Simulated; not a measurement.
# Bands by layer and vacuum level of monolayer MgCl2, part 4 of 4

Wanted: the bands by layer, the work function or ionisation potential, and valence spectra of monolayer MgCl2.

DFT, PBEsol, plane-wave PAW, default files, scalar-relativistic.

So far, gap on the k-mesh (eV): step 2 (relaxation) 5.27; step 4 (field of 0.05 V/Å) 5.25; step 5 (field of 0.1 V/Å) 5.23; step 6 (field of 0.2 V/Å) 5.18; step 7 (field of 0.3 V/Å) 5.12.

## (8) Field of 0.4 V/Å

A field of 0.4 V/Å is put across the sheet, as a gate would, with the atoms held; the dipole correction keeps the images out.

input.yaml reads:

```yaml
crystal:
  lattice:
    - [3.933483, 0.0, 0.0]
    - [0.0, 3.933483, 0.0]
    - [0.0, 0.0, 17.6619429046]
  atoms:
    - { symbol: Cl, position: [0.0, 0.5, 0.5738909483] }
    - { symbol: Mg, position: [0.5, 0.5, 0.5] }
    - { symbol: Cl, position: [0.5, 0.0, 0.4261090517] }
kpoints:
  mp_grid: { grid: [8, 8, 1] }
  band_path:
    path: [[0.5, 0.5, 0.0], [0.0, 0.0, 0.0], [0.5, 0.0, 0.0], [0.5, 0.5, 0.0]]
    npoints: 16
scf:
  occupations: { method: fermi_dirac, width: 0.02 }
  n_extra_bands: 8
hamiltonian:
  xc: pbesol
  pseudopotentials: { kind: paw }
output:
  forces: true
  write_potential: true
  volumetric_format: []
  fatbands: true
efield:
  axis: 3
  dipole_correction: true
  amplitude: 0.4
```

Command:

```
$ dft run input.yaml --threads 4 --pin off --max-ram 11264MiB --backend cpu --events-out ev --progress --plain --runs-dir out
```

Numbers of over 12 decimals in the logs are rounded to 6 here.

Log:

```text
[...]
Crystal: 3 atoms, lattice volume = 273.271 Å³
Basis set: ecut = 420 eV, 5379 PW (Γ), exchange–correlation on 54×54×240 points (8 copies of the dense FFT grid, shifted against one another)
Bands: 20, of which v1, the nominal top of the filled ones, is band 12 counted from 1 (11 counted from 0)
Symmetry: 4 space group operations
k-points: 25 of 64
[...]
SCF iter   1: F=—  HF=-4039.324833 eV  |F-HF|=—  |Δ(HF+E_count)|=         —  Δρ=1.67e-2  dr2=1.43e0  ethr=3.10e-3  p=0.182 e·Å  D=1.20e-1 V/Å  ΔV_dip=-2.13 eV  dr2_dipole=6.34e-3  V_vac-E_F(+/−)=8.17/4.14 eV  ⟨swp⟩=8.1  Hψ=3169  notcnv=0  defer=1
[...]
SCF iter   8: F=-4038.898864 eV  HF=-4038.898864 eV  |F-HF|=8.20e-9  |Δ(HF+E_count)|=   1.67e-7  Δρ=1.80e-6  dr2=8.42e-9  ethr=4.17e-10  p=0.112 e·Å  D=7.39e-2 V/Å  ΔV_dip=-1.30 eV  dr2_dipole=1.38e-11  V_vac-E_F(+/−)=7.64/2.82 eV  ⟨swp⟩=18.6  Hψ=4204  notcnv=0
SCF 1 converged in 8 iterations: F = -4038.898864 eV  dr2 = 8.42e-9
[...]
SCF converged after 8 iterations
Free energy (F): -4038.898864 eV
[...]
Internal energy: -4038.898864 eV  (E = F + TS)
E sigma→0 (E₀):  -4038.898864 eV
Fermi energy:    -2.864801 eV
Dipole field:    D = 0.073880 V/Å  (p = 0.111572 e·Å, saw-weighted, corrected)
Work function:   not extracted (applied field tilts the vacuum); planar V_es + V_field profile in the machine report
[...]
--- Forces (eV/Å), atoms counted from 1 ---
  atom   1  Cl     0.00000000     0.00000000    -0.10144379
  atom   2  Mg     0.00000000     0.00000000     0.24570173
  atom   3  Cl     0.00000000     0.00000000    -0.14427112
  max |Σ_I F_I| component: 1.32e-5 eV/Å
--- Band table (eV; the first three rows and the last of 25) ---
  k-point 0: bands = [... 8 lower, -6.7268, -6.1755, -5.7846, -5.4911, -0.3461, 0.8535, 1.0607, 2.4434, ... 4 higher]
  k-point 1: bands = [... 8 lower, -6.7022, -6.1496, -5.7761, -5.6136, -0.0317, 1.0077, 1.2690, 2.5612, ... 4 higher]
  k-point 2: bands = [... 8 lower, -6.6407, -6.1932, -5.8118, -5.7565, 0.6601, 1.3601, 1.8829, 2.8674, ... 4 higher]
  k-point 24: bands = [... 8 lower, -6.8968, -6.6454, -6.3022, -5.9592, 1.3523, 1.5906, 2.8612, 4.0291, ... 4 higher]
```

The job ended after 8.2 s (4 threads of Arm Neoverse V2, shared host; peak memory 0.51 GiB).

This step gave:

```
free energy                         : -4038.8989 eV
Fermi energy                        : -2.865 eV
gap on the k-mesh                   : 5.054 eV
gap on the path                     : 5.054 eV
least direct gap on the path        : 5.145 eV
dipole of the cell along the normal : 0.112 e*A
```

The electronic bands at the labelled points (eV, zero at the valence-band maximum; v1 is the highest filled band, c1 the lowest empty one):

| point | v4 | v3 | v2 | v1 |
| --- | --- | --- | --- | --- |
| M | -1.50 | -1.25 | -0.90 | -0.56 |
| halfway | -1.53 | -0.98 | -0.70 | -0.28 |
| Γ | -1.33 | -0.78 | -0.38 | -0.09 |
| halfway | -1.54 | -1.02 | -0.49 | -0.04 |
| X | -1.47 | -1.08 | -0.56 | 0.00 |
| halfway | -1.67 | -1.12 | -0.73 | -0.31 |
| M | -1.50 | -1.25 | -0.90 | -0.56 |

The electronic bands as a text plot (rows in eV):

```
   -0.1 |                    ************************
   -0.2 |            ********                        **
   -0.3 |        ****                                  ***
   -0.4 |    ****         ****************                ***
   -0.6 |****          ***                ************       ****
   -0.7 |         *****                               ***
   -0.8 |    *****     ***************                   ****
   -1.0 |****       ***               **                     ****
   -1.1 |        ***                    ******************
   -1.2 |********                                         *******
   -1.3 |                    ******
   -1.5 |***********   ******      **     *********          ****
   -1.6 |           ***       ************         **    ****
   -1.7 |                 ****          ****         ****
   -1.8 |           ******                  ********* ***
   -2.0 |***********       **********                    ********
   -2.1 |                 *          **
   -2.2 |              ***             *
   -2.3 |            **                 **
   -2.5 |           *                     *
   -2.6 |         **                       **
   -2.7 |        *                           ***   *****
   -2.9 |     ***                               ***     ****
   -3.0 |*****                                              *****
         M                      Γ               X               M
```

Side by side:

| quantity | this run | base run | difference |
| --- | --- | --- | --- |
| gap on the k-mesh (eV) | 5.0542 | 5.2749 | -0.221 |

One result that differs is the gap on the k-mesh, 5.05 eV against 5.27 eV.

## (9) Outcome

| Quantity | Value |
| --- | --- |
| ionisation potential | 8.05 eV |
| electron affinity (Kohn–Sham) | 2.77 eV |

**Reading.** The valence top of monolayer MgCl2 lies 8.05 eV below the vacuum and the lowest empty level 2.77 eV. The gap on the path is indirect, from X to Γ. At 21.2 eV the valence spectrum has its highest listed peaks within 10.8 eV at 0.1 eV (Cl 3p), 0.7 eV (Cl 3p), 1.4 eV (Cl 3p) and 2.6 eV (Cl 3p). At 1486.7 eV the valence spectrum has its highest listed peaks within 13 eV at 0.1 eV (Cl 3p), 0.7 eV (Cl 3p), 1.4 eV (Cl 3p) and 12.6 eV (Cl 3s). The shell named is the one with most of the intensity, cross sections included, not always the one with most states there. In the main run, from 1486.7 eV towards hard X-rays the Cl 3s share grows by 27 points, as its cross section falls more slowly with photon energy than those of the shells it gains on. With a field of 0.4 V/Å along the normal, the gap moves from 5.27 to 5.05 eV. The structure comes from a computed Materials Project entry, not from a measurement. The in-plane lattice is the parent's, not this functional's own, and band edges are sensitive to such strain. The affinity uses the Kohn–Sham gap, which is too small, so the true affinity is lower and the true ionisation potential usually higher.

[Logs are printed without paths, hosts, clocks, repeated set-up lines and the standing remarks that a program may print on its own settings, such as how far it seeks lower states.]

[Hosts, paths, dates, database ids (printed as entryN), source tags and the programs' standing remarks are cut or masked in the printed files.]

[Maps of the electrostatic potential energy from the program leave out the sawtooth potential of an applied field or a dipole correction, so their vacuum need not be flat; work functions include it.]
